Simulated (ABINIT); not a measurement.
Two runs on YVO4 (I4_1/amd).

```
Y V O
1.0
    -3.55915    3.55915    3.14465
     3.55915   -3.55915    3.14465
     3.55915    3.55915   -3.14465
Y V O
2 2 8
Cartesian
  0.0000 3.5591 1.5723
  0.0000 0.0000 0.0000
  0.0000 0.0000 3.1446
  3.5591 0.0000 1.5723
  0.0000 1.3112 2.0491
  2.2480 0.0000 0.4767
  3.5591 2.2480 -1.0956
  4.8703 0.0000 0.4767
  3.5591 -1.3112 2.6679
  2.2480 3.5591 1.0956
  3.5591 1.3112 2.6679
  1.3112 0.0000 4.2402
```

The cell and positions come from the Crystallography Open Database and are kept as given unless a step says otherwise.

The first (ABINIT, G0W0 on LDA, norm-conserving files, 2×2×2 mesh, 134 bands, screening to 89.8 eV, Godby-Needs plasmon pole) moved the gap on the mesh from 2.87 eV to 5.24 eV.

What gap does the second give (ABINIT, evGW0 on LDA, norm-conserving files, 2×2×2 mesh, 134 bands, screening to 89.8 eV, Godby-Needs plasmon pole, carried to self-consistency)?

5.65 eV, that is +0.41 eV from the first. Updating the levels in G widens the gap a little.

The 2×2×2 mesh is coarse for this cell, which bears on the long-range parts of exchange and screening.

The runs have no spin polarisation. For a closed low-spin shell that is the natural state; where a d or f shell is open it is a constraint, and the gap is then not the crystal's own.

Measured cost of this study's runs, whether or not they are used above (ABINIT, LDA, YVO4, 12 atoms, cutoff 38 Ha), all on 4 MPI ranks of Arm Neoverse V1, shared host:

| run | k-mesh | bands | screening cutoff | frequencies | runs | wall time |
| --- | --- | --- | --- | --- | --- | --- |
| SCF | 4×4×4 | – | – | – | 1 | 2.8 min |
| states at fixed density | 2×2×2 | 146 | – | – | 1 | 76 s |
| screening | 2×2×2 | 134 | 3.3 Ha | plasmon pole | 1 | 94 s |
| G0W0 self-energy | 2×2×2 | 134 | 3.3 Ha | plasmon pole | 1 | 8.3 s |
| evGW0 self-energy, one cycle | 2×2×2 | 134 | 3.3 Ha | plasmon pole | 3 | 2.3 min each |

Each time is that of one step. Some steps read the files of earlier runs, which need not all be listed here.

[Paths, hosts, dates, memory and timing lines, banners, echoed tables and standing remarks are left out of the program output.]

[Logs are printed without paths, hosts, clocks, repeated set-up lines and the standing remarks that a program may print on its own settings, such as how far it seeks lower states.]

[Runs of the session that timed out or met a known fault of the program may be left out.]

[Hosts, paths, dates, database ids (printed as entryN), source tags and the programs' standing remarks are cut or masked in the printed files.]

[G0W0 gaps are taken among the corrected bands and points alone; a level outside them can change the order at an edge.]

[Where the unnamed code stands beside ABINIT at settings called matched, ABINIT's density can come from a denser mesh and the files from another edition; pairs whose starting gaps differed by over 0.03 eV were left out, so agreement reads better than it is.]
